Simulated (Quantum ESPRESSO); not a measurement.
# KCl: deformation potentials from strained cells

What does a small strain do to the gap and valleys of KCl? The cell was relaxed beforehand at this level; its volume lies 15.1 % under that of the starting entry.

Main program and level: Quantum ESPRESSO 7.5; DFT LDA, scalar-relativistic, plane waves, PseudoDojo stringent norm-conserving pseudopotentials.

**1. The structure**

Symmetry: Pm-3m, No. 221, cubic system. The conventional cell has a = 3.635 Å, b = 3.635 Å, c = 3.635 Å, α = 90.00°, β = 90.00°, γ = 90.00°. Nearest to K lie 8 Cl at 3.15 Å. Nearest to Cl lie 8 K at 3.15 Å. Farther neighbours and most contacts between anions are not listed.

**2. Ground state**

The self-consistent density of the unstrained cell, on which its band runs build.

scf.in

```
&control
   calculation = 'scf'
   prefix = 'x'
   outdir = './tmp'
   pseudo_dir = './pseudo'
   tprnfor = .true.
   tstress = .true.
/
&system
   ibrav = 0
   nat = 2
   ntyp = 2
   ecutwfc = 72.0
   occupations = 'fixed'
   nbnd = 10
/
&electrons
   conv_thr = 1.0d-12
   mixing_beta = 0.7
   electron_maxstep = 100
/
ATOMIC_SPECIES
 K      39.0983  K.upf
 Cl     35.4500  Cl.upf
CELL_PARAMETERS angstrom
     3.635377841    0.000000000    0.000000000
     0.000000000    3.635377841    0.000000000
     0.000000000    0.000000000    3.635377841
ATOMIC_POSITIONS crystal
 K      0.000000000   0.000000000   0.000000000
 Cl     0.500000000   0.500000000   0.500000000
K_POINTS automatic
 6 6 6 0 0 0
```

Started as:

```sh
$ OMP_NUM_THREADS=1 mpirun -n 4 pw.x -nk 4 -in scf.in > scf.out
```

The program printed:

```text
Program PWSCF v.7.5

     This program is part of the open-source Quantum ESPRESSO suite
     for quantum simulation of materials; please cite
         "P. Giannozzi et al., J. Phys.:Condens. Matter 21 395502 (2009);
         "P. Giannozzi et al., J. Phys.:Condens. Matter 29 465901 (2017);
         "P. Giannozzi et al., J. Chem. Phys. 152 154105 (2020);
     in publications or presentations arising from this work. More details at

     Message from routine setup:
[...]
Total force =     0.000000     Total SCF correction =     0.000000

     Computing stress (Cartesian axis) and pressure

          total   stress  (Ry/bohr**3)                   (kbar)     P=       -0.05
  -0.00000037   0.00000000   0.00000000           -0.05        0.00        0.00
   0.00000000  -0.00000037   0.00000000            0.00       -0.05        0.00
   0.00000000   0.00000000  -0.00000037            0.00        0.00       -0.05

     Writing all to output data dir ./tmp/x.save/ :
     XML data file, charge density, pseudopotentials, collected wavefunctions

   JOB DONE.
[key lines of the parts left out:]
!    total energy              =     -92.92878763 Ry
convergence has been achieved in  10 iterations
```

Wall time 3.3 s (4 MPI ranks of Arm Neoverse V2, shared host); peak memory 0.09 GiB; 13 s of CPU time.

A gap read on the k-mesh alone can miss the band edges.

This step gave:

| Quantity | Value |
| --- | --- |
| free energy | -1264.3606 eV |
| energy per atom | -632.1803 eV |
| volume per atom | 24.02 Å³ |
| pressure | -0.005 GPa |
| gap on the ground-state mesh | 5.125 eV |

At this level the gap is 5.13 eV on the k-mesh of the self-consistent run, which can miss the band edges.

**3. Effective masses**

The curvature is taken from levels at small steps around each extremum, in 13 directions and at two step lengths.

bands.in

```
&control
  verbosity = 'high'
   calculation = 'bands'
   prefix = 'x'
   outdir = './tmp'
   pseudo_dir = './pseudo'
/
&system
  nbnd = 16
   ibrav = 0
   nat = 2
   ntyp = 2
   ecutwfc = 72.0
   occupations = 'fixed'
/
&electrons
  diago_full_acc = .true.
  diago_thr_init = 1.0d-9
   conv_thr = 1.0d-12
   mixing_beta = 0.7
   electron_maxstep = 100
/
ATOMIC_SPECIES
 K      39.0983  K.upf
 Cl     35.4500  Cl.upf
CELL_PARAMETERS angstrom
     3.635377841    0.000000000    0.000000000
     0.000000000    3.635377841    0.000000000
     0.000000000    0.000000000    3.635377841
ATOMIC_POSITIONS crystal
 K      0.000000000   0.000000000   0.000000000
 Cl     0.500000000   0.500000000   0.500000000
K_POINTS crystal
 212
   0.000000000  0.000000000  0.000000000 1
   0.004628707  0.000000000  0.000000000 1
   0.000000000  0.004628707  0.000000000 1
   0.000000000  0.000000000  0.004628707 1
   0.003272990  0.003272990  0.000000000 1
   0.003272990 -0.003272990  0.000000000 1
   0.003272990  0.000000000  0.003272990 1
   0.003272990  0.000000000 -0.003272990 1
      [... 204 more points cut here ...]
```

Started as:

```sh
$ OMP_NUM_THREADS=1 mpirun -n 4 pw.x -nk 4 -in bands.in > bands.out
```

The program printed:

```text
[banner, memory and clock lines left out]
Program PWSCF v.7.5

     Atomic positions and unit cell read from directory:
     ./tmp/x.save/

     Message from routine setup:
     using ibrav=0 with symmetry is DISCOURAGED, use correct ibrav instead

     G-vector sticks info

     bravais-lattice index     =            0
     lattice parameter (alat)  =       6.8699  a.u.
     unit-cell volume          =     324.2241 (a.u.)^3
     number of atoms/cell      =            2
     number of atomic types    =            2
     number of electrons       =        16.00
[...]
k = 0.0046 0.0000 0.0000 (  3399 PWs)   bands (ev):

   -24.1390  -9.4914  -7.6755  -7.6755  -7.6755   3.1254   3.1260   3.1260
[...]
k = 0.0000 0.0046 0.0000 (  3399 PWs)   bands (ev):

[...]
k = 0.0000 0.0000 0.0046 (  3399 PWs)   bands (ev):

[...]
[... levels at further points cut ...]
          k = 0.0100-0.0100-0.0100 (  3359 PWs)   bands (ev):

   -24.1389  -9.4920  -7.6759  -7.6759  -7.6740   3.1207   3.1241   3.1241
     8.4989   9.3969   9.3969  14.1718  14.1718  14.1806  17.2265  17.2265

     XML data file, pseudopotentials, collected wavefunctions
```

Wall time 24 s (4 MPI ranks); peak memory 0.09 GiB; 95 s of CPU time.

This step gave:

- gap: 5.125 eV
- least direct gap at the extrema: 5.364 eV

Principal masses from central differences at 0.008 and 0.03 1/Å; none where several bands meet, where no mass tensor could be fitted or where the gap at the point is too small for a parabola; 0.04 and 0.08 1/Å away from Γ, extrapolated to zero step, since the plane-wave count jumps with k. Band extrema:

| band | point | k1 | k2 | k3 | valleys in the zone | degeneracy | E - E_VBM (eV) | direct gap there (eV) | m1 (m_e) | m2 (m_e) | m3 (m_e) | DOS mass of one valley (m_e) | conductivity mass (m_e) | non-parabolicity (1/eV) |
| --- | --- | --- | --- | --- | --- | --- | --- | --- | --- | --- | --- | --- | --- | --- |
| conduction | Γ | 0 | 0 | 0 | 1 | 1 | 5.125 | 5.364 | 0.368 | 0.368 | 0.368 | 0.368 | 0.368 | - |
| conduction | M | 0 | 0.5 | 0.5 | 3 | 1 | 5.877 | 5.877 | 0.525 | 0.578 | 0.578 | 0.56 | 0.559 | - |
| valence | M | 0 | 0.5 | 0.5 | 3 | 1 | 0 | 5.877 | 0.478 | 3.4 | 3.4 | 1.77 | 1.12 | - |
| valence | Γ | 0 | 0 | 0 | 1 | 3 | -0.2384 | 5.364 | - | - | - | - | - | - |

The refined gap is 5.125 eV, within a few meV of the value on the ground-state mesh.

**4. Ground state of the strained cell: uniform, +1 %**

Uniform scaling of the cell gives the volume potentials and the stiffness against it.

The cell differs from the one that the last finished run ended in (a 3.635 → 3.672 Å, b 3.635 → 3.672 Å, c 3.635 → 3.672 Å).

Changes to scf.in since step 2:

```diff
@@ -17,3 +17,3 @@
 &electrons
-   conv_thr = 1.0d-12
+   conv_thr = 1.0d-10
    mixing_beta = 0.7
@@ -25,5 +25,5 @@
 CELL_PARAMETERS angstrom
-     3.635377841    0.000000000    0.000000000
-     0.000000000    3.635377841    0.000000000
-     0.000000000    0.000000000    3.635377841
+     3.671731619    0.000000000    0.000000000
+     0.000000000    3.671731619    0.000000000
+     0.000000000    0.000000000    3.671731619
 ATOMIC_POSITIONS crystal
@@ -32,2 +32,2 @@
 K_POINTS automatic
- 6 6 6 0 0 0
+ 4 4 4 0 0 0
```

Started as:

```sh
$ OMP_NUM_THREADS=1 mpirun -n 4 pw.x -nk 4 -in scf.in > scf.out
```

The program printed:

```text
[banner, memory and clock lines left out]
Program PWSCF v.7.5

     Message from routine setup:
     using ibrav=0 with symmetry is DISCOURAGED, use correct ibrav instead

     G-vector sticks info

     bravais-lattice index     =            0
     lattice parameter (alat)  =       6.9386  a.u.
     unit-cell volume          =     334.0484 (a.u.)^3
     number of atoms/cell      =            2
     number of atomic types    =            2
     number of electrons       =        16.00
[...]
atom    2 type  2   force =     0.00000000    0.00000000    0.00000000

     Total force =     0.000000     Total SCF correction =     0.000000

     Computing stress (Cartesian axis) and pressure

          total   stress  (Ry/bohr**3)                   (kbar)     P=       -7.70
  -0.00005237   0.00000000   0.00000000           -7.70        0.00        0.00
   0.00000000  -0.00005237   0.00000000            0.00       -7.70        0.00
   0.00000000   0.00000000  -0.00005237            0.00        0.00       -7.70

     XML data file, charge density, pseudopotentials, collected wavefunctions
[key lines of the parts left out:]
!    total energy              =     -92.92823182 Ry
convergence has been achieved in   9 iterations
```

The job ended after 2.1 s (4 MPI ranks; peak memory 0.27 GiB).

The run ends at a pressure of -0.77 GPa.

**5. Strained cell: uniform, +1 %**

The levels at the band extrema in this cell.

bands.in

```
&control
  verbosity = 'high'
   calculation = 'bands'
   prefix = 'x'
   outdir = './tmp'
   pseudo_dir = './pseudo'
/
&system
  nbnd = 14
   ibrav = 0
   nat = 2
   ntyp = 2
   ecutwfc = 72.0
   occupations = 'fixed'
/
&electrons
  diago_full_acc = .true.
  diago_thr_init = 1.0d-9
   conv_thr = 1.0d-10
   mixing_beta = 0.7
   electron_maxstep = 100
/
ATOMIC_SPECIES
 K      39.0983  K.upf
 Cl     35.4500  Cl.upf
CELL_PARAMETERS angstrom
     3.671731619    0.000000000    0.000000000
     0.000000000    3.671731619    0.000000000
     0.000000000    0.000000000    3.671731619
ATOMIC_POSITIONS crystal
 K      0.000000000   0.000000000   0.000000000
 Cl     0.500000000   0.500000000   0.500000000
K_POINTS crystal
 4
   0.000000000  0.000000000  0.000000000 1
   0.000000000  0.500000000  0.500000000 1
   0.500000000  0.000000000  0.500000000 1
   0.500000000  0.500000000  0.000000000 1
```

Started as:

```sh
$ OMP_NUM_THREADS=1 mpirun -n 4 pw.x -nk 4 -in bands.in > bands.out
```

The program printed:

```text
[banner, memory and clock lines left out]
Program PWSCF v.7.5

     Atomic positions and unit cell read from directory:
     ./tmp/x.save/

     Message from routine setup:
     using ibrav=0 with symmetry is DISCOURAGED, use correct ibrav instead

     G-vector sticks info

     bravais-lattice index     =            0
     lattice parameter (alat)  =       6.9386  a.u.
     unit-cell volume          =     334.0484 (a.u.)^3
     number of atoms/cell      =            2
     number of atomic types    =            2
     number of electrons       =        16.00
[...]
8.0500   9.1566   9.1566  13.8229  13.8229  13.8229

          k = 0.0000 0.5000 0.5000 (  3468 PWs)   bands (ev):

   -24.3869  -9.3268  -8.3667  -8.3667  -7.9094   1.6412   1.6412   3.0843
     8.9507  10.2083  11.8525  11.8525  15.1079  15.1079

          k = 0.5000 0.0000 0.5000 (  3468 PWs)   bands (ev):

   -24.3869  -9.3268  -8.3667  -8.3667  -7.9094   1.6412   1.6412   3.0843
     8.9507  10.2083  11.8525  11.8525  15.1079  15.1079

          k = 0.5000 0.5000 0.0000 (  3468 PWs)   bands (ev):

   -24.3869  -9.3268  -8.3667  -8.3667  -7.9094   1.6412   1.6412   3.0843
     8.9507  10.2083  11.8525  11.8525  15.1079  15.1079

     XML data file, pseudopotentials, collected wavefunctions
```

It took 1.1 s on 4 MPI ranks; peak memory 0.27 GiB.

From the highest filled level of the list; bands 1 to 8 are filled. Levels at the listed points:

| k1 | k2 | k3 | band 6 (eV) | band 7 (eV) | band 8 (eV) | band 9 (eV) | band 10 (eV) | band 11 (eV) |
| --- | --- | --- | --- | --- | --- | --- | --- | --- |
| 0 | 0 | 0 | -0.2346 | -0.2346 | -0.2346 | 4.966 | 6.072 | 6.072 |
| 0 | 0.5 | 0.5 | -1.443 | -1.443 | 0 | 5.866 | 7.124 | 8.768 |
| 0.5 | 0 | 0.5 | -1.443 | -1.443 | 0 | 5.866 | 7.124 | 8.768 |
| 0.5 | 0.5 | 0 | -1.443 | -1.443 | 0 | 5.866 | 7.124 | 8.768 |

**6. Ground state of the strained cell: uniform, -1 %**

The same strain reversed: the difference of the two runs gives the linear term.

The cell differs from the one that the last finished run ended in (a 3.672 → 3.599 Å, b 3.672 → 3.599 Å, c 3.672 → 3.599 Å).

Changes to scf.in since step 4:

```diff
@@ -25,5 +25,5 @@
 CELL_PARAMETERS angstrom
-     3.671731619    0.000000000    0.000000000
-     0.000000000    3.671731619    0.000000000
-     0.000000000    0.000000000    3.671731619
+     3.599024063    0.000000000    0.000000000
+     0.000000000    3.599024063    0.000000000
+     0.000000000    0.000000000    3.599024063
 ATOMIC_POSITIONS crystal
```

Started as:

```sh
$ OMP_NUM_THREADS=1 mpirun -n 4 pw.x -nk 4 -in scf.in > scf.out
```

The program printed:

```text
[banner, memory and clock lines left out]
Program PWSCF v.7.5

     Message from routine setup:
     using ibrav=0 with symmetry is DISCOURAGED, use correct ibrav instead

     G-vector sticks info

     bravais-lattice index     =            0
     lattice parameter (alat)  =       6.8012  a.u.
     unit-cell volume          =     314.5943 (a.u.)^3
     number of atoms/cell      =            2
     number of atomic types    =            2
     number of electrons       =        16.00
[...]
atom    2 type  2   force =     0.00000000    0.00000000    0.00000000

     Total force =     0.000000     Total SCF correction =     0.000000

     Computing stress (Cartesian axis) and pressure

          total   stress  (Ry/bohr**3)                   (kbar)     P=        9.85
   0.00006694   0.00000000   0.00000000            9.85        0.00        0.00
   0.00000000   0.00006694   0.00000000            0.00        9.85        0.00
   0.00000000   0.00000000   0.00006694            0.00        0.00        9.85

     XML data file, charge density, pseudopotentials, collected wavefunctions
[key lines of the parts left out:]
!    total energy              =     -92.92814950 Ry
convergence has been achieved in   9 iterations
```

It took 2.1 s on 4 MPI ranks; peak memory 0.27 GiB; 8.2 s of CPU time.

The run ends at a pressure of 0.98 GPa.

**7. Strained cell: uniform, -1 %**

Changes to bands.in since step 5:

```diff
@@ -26,5 +26,5 @@
 CELL_PARAMETERS angstrom
-     3.671731619    0.000000000    0.000000000
-     0.000000000    3.671731619    0.000000000
-     0.000000000    0.000000000    3.671731619
+     3.599024063    0.000000000    0.000000000
+     0.000000000    3.599024063    0.000000000
+     0.000000000    0.000000000    3.599024063
 ATOMIC_POSITIONS crystal
```

Started as:

```sh
$ OMP_NUM_THREADS=1 mpirun -n 4 pw.x -nk 4 -in bands.in > bands.out
```

The program printed:

```text
[banner, memory and clock lines left out]
Program PWSCF v.7.5

     Atomic positions and unit cell read from directory:
     ./tmp/x.save/

     Message from routine setup:
     using ibrav=0 with symmetry is DISCOURAGED, use correct ibrav instead

     G-vector sticks info

     bravais-lattice index     =            0
     lattice parameter (alat)  =       6.8012  a.u.
     unit-cell volume          =     314.5943 (a.u.)^3
     number of atoms/cell      =            2
     number of atomic types    =            2
     number of electrons       =        16.00
[...]
8.9548   9.6337   9.6337  14.5374  14.5374  14.5374

          k = 0.0000 0.5000 0.5000 (  3216 PWs)   bands (ev):

   -23.7256  -8.8357  -7.7790  -7.7790  -7.2266   2.1314   2.1314   3.6677
     9.5432  10.8534  12.4519  12.4519  16.2392  16.2392

          k = 0.5000 0.0000 0.5000 (  3216 PWs)   bands (ev):

   -23.7256  -8.8357  -7.7790  -7.7790  -7.2266   2.1314   2.1314   3.6677
     9.5432  10.8534  12.4519  12.4519  16.2392  16.2392

          k = 0.5000 0.5000 0.0000 (  3216 PWs)   bands (ev):

   -23.7256  -8.8357  -7.7790  -7.7790  -7.2266   2.1314   2.1314   3.6677
     9.5432  10.8534  12.4519  12.4519  16.2392  16.2392

     XML data file, pseudopotentials, collected wavefunctions
```

Wall time 1.1 s (4 MPI ranks); peak memory 0.27 GiB.

From the highest filled level of the list; bands 1 to 8 are filled. Levels at the listed points:

| k1 | k2 | k3 | band 6 (eV) | band 7 (eV) | band 8 (eV) | band 9 (eV) | band 10 (eV) | band 11 (eV) |
| --- | --- | --- | --- | --- | --- | --- | --- | --- |
| 0 | 0 | 0 | -0.242 | -0.242 | -0.242 | 5.287 | 5.966 | 5.966 |
| 0 | 0.5 | 0.5 | -1.536 | -1.536 | 0 | 5.875 | 7.186 | 8.784 |
| 0.5 | 0 | 0.5 | -1.536 | -1.536 | 0 | 5.875 | 7.186 | 8.784 |
| 0.5 | 0.5 | 0 | -1.536 | -1.536 | 0 | 5.875 | 7.186 | 8.784 |

**8. Ground state of the strained cell: along z, +1 %**

A stretch along z lowers the symmetry: it can split degenerate edges and shift valleys on the z axis against those on x and y.

The cell differs from the one that the last finished run ended in (a 3.599 → 3.635 Å, b 3.599 → 3.635 Å, c 3.599 → 3.672 Å).

Changes to scf.in since step 6:

```diff
@@ -25,5 +25,5 @@
 CELL_PARAMETERS angstrom
-     3.599024063    0.000000000    0.000000000
-     0.000000000    3.599024063    0.000000000
-     0.000000000    0.000000000    3.599024063
+     3.635377841    0.000000000    0.000000000
+     0.000000000    3.635377841    0.000000000
+     0.000000000    0.000000000    3.671731619
 ATOMIC_POSITIONS crystal
```

Started as:

```sh
$ OMP_NUM_THREADS=1 mpirun -n 4 pw.x -nk 4 -in scf.in > scf.out
```

The program printed:

```text
[banner, memory and clock lines left out]
Program PWSCF v.7.5

     Message from routine setup:
     using ibrav=0 with symmetry is DISCOURAGED, use correct ibrav instead

     G-vector sticks info

     bravais-lattice index     =            0
     lattice parameter (alat)  =       6.8699  a.u.
     unit-cell volume          =     327.4663 (a.u.)^3
     number of atoms/cell      =            2
     number of atomic types    =            2
     number of electrons       =        16.00
[...]
atom    2 type  2   force =     0.00000000    0.00000000    0.00000000

     Total force =     0.000000     Total SCF correction =     0.000000

     Computing stress (Cartesian axis) and pressure

          total   stress  (Ry/bohr**3)                   (kbar)     P=       -2.45
  -0.00000518   0.00000000   0.00000000           -0.76        0.00        0.00
   0.00000000  -0.00000518   0.00000000            0.00       -0.76        0.00
   0.00000000   0.00000000  -0.00003952            0.00        0.00       -5.81

     XML data file, charge density, pseudopotentials, collected wavefunctions
[key lines of the parts left out:]
!    total energy              =     -92.92842105 Ry
convergence has been achieved in   9 iterations
```

Run time: 3 s. Hardware: 4 MPI ranks; peak memory 0.27 GiB.

The run ends at a pressure of -0.24 GPa.

**9. Strained cell: along z, +1 %**

Changes to bands.in since step 7:

```diff
@@ -26,5 +26,5 @@
 CELL_PARAMETERS angstrom
-     3.599024063    0.000000000    0.000000000
-     0.000000000    3.599024063    0.000000000
-     0.000000000    0.000000000    3.599024063
+     3.635377841    0.000000000    0.000000000
+     0.000000000    3.635377841    0.000000000
+     0.000000000    0.000000000    3.671731619
 ATOMIC_POSITIONS crystal
```

Started as:

```sh
$ OMP_NUM_THREADS=1 mpirun -n 4 pw.x -nk 4 -in bands.in > bands.out
```

The program printed:

```text
[banner, memory and clock lines left out]
Program PWSCF v.7.5

     Atomic positions and unit cell read from directory:
     ./tmp/x.save/

     Message from routine setup:
     using ibrav=0 with symmetry is DISCOURAGED, use correct ibrav instead

     G-vector sticks info

     bravais-lattice index     =            0
     lattice parameter (alat)  =       6.8699  a.u.
     unit-cell volume          =     327.4663 (a.u.)^3
     number of atoms/cell      =            2
     number of atomic types    =            2
     number of electrons       =        16.00
[...]
8.3398   9.2906   9.3362  14.0297  14.0297  14.1102

          k = 0.0000 0.5000 0.4950 (  3364 PWs)   bands (ev):

   -24.1726  -9.1725  -8.1850  -8.1593  -7.6853   1.7833   1.8156   3.2911
     9.1373  10.4493  12.0670  12.1006  15.4386  15.4913

          k = 0.5000 0.0000 0.4950 (  3364 PWs)   bands (ev):

   -24.1726  -9.1725  -8.1850  -8.1593  -7.6853   1.7833   1.8156   3.2911
     9.1373  10.4493  12.0670  12.1006  15.4386  15.4913

          k = 0.5000 0.5000 0.0000 (  3396 PWs)   bands (ev):

   -24.1689  -9.1565  -8.1784  -8.1784  -7.6902   1.7985   1.7985   3.2393
     9.1571  10.3556  11.9782  11.9782  15.4958  15.4958

     XML data file, pseudopotentials, collected wavefunctions
```

Elapsed: 1.1 s, on 4 MPI ranks; peak memory 0.27 GiB; 4.1 s of CPU time.

From the highest filled level of the list; bands 1 to 8 are filled. Levels at the listed points:

| k1 | k2 | k3 | band 6 (eV) | band 7 (eV) | band 8 (eV) | band 9 (eV) | band 10 (eV) | band 11 (eV) |
| --- | --- | --- | --- | --- | --- | --- | --- | --- |
| 0 | 0 | 0 | -0.2968 | -0.2339 | -0.2339 | 5.049 | 6 | 6.045 |
| 0 | 0.5 | 0.5 | -1.508 | -1.476 | 0 | 5.846 | 7.158 | 8.776 |
| 0.5 | 0 | 0.5 | -1.508 | -1.476 | 0 | 5.846 | 7.158 | 8.776 |
| 0.5 | 0.5 | 0 | -1.493 | -1.493 | -0.0518 | 5.866 | 7.064 | 8.687 |

(Part 1 of 2 ends here.)

[Launcher and loader lines and one remark on files are left out of these logs.]

[Logs are printed without paths, hosts, clocks, repeated set-up lines and the standing remarks that a program may print on its own settings, such as how far it seeks lower states.]

[Hosts, paths, dates, database ids (printed as entryN), source tags and the programs' standing remarks are cut or masked in the printed files.]
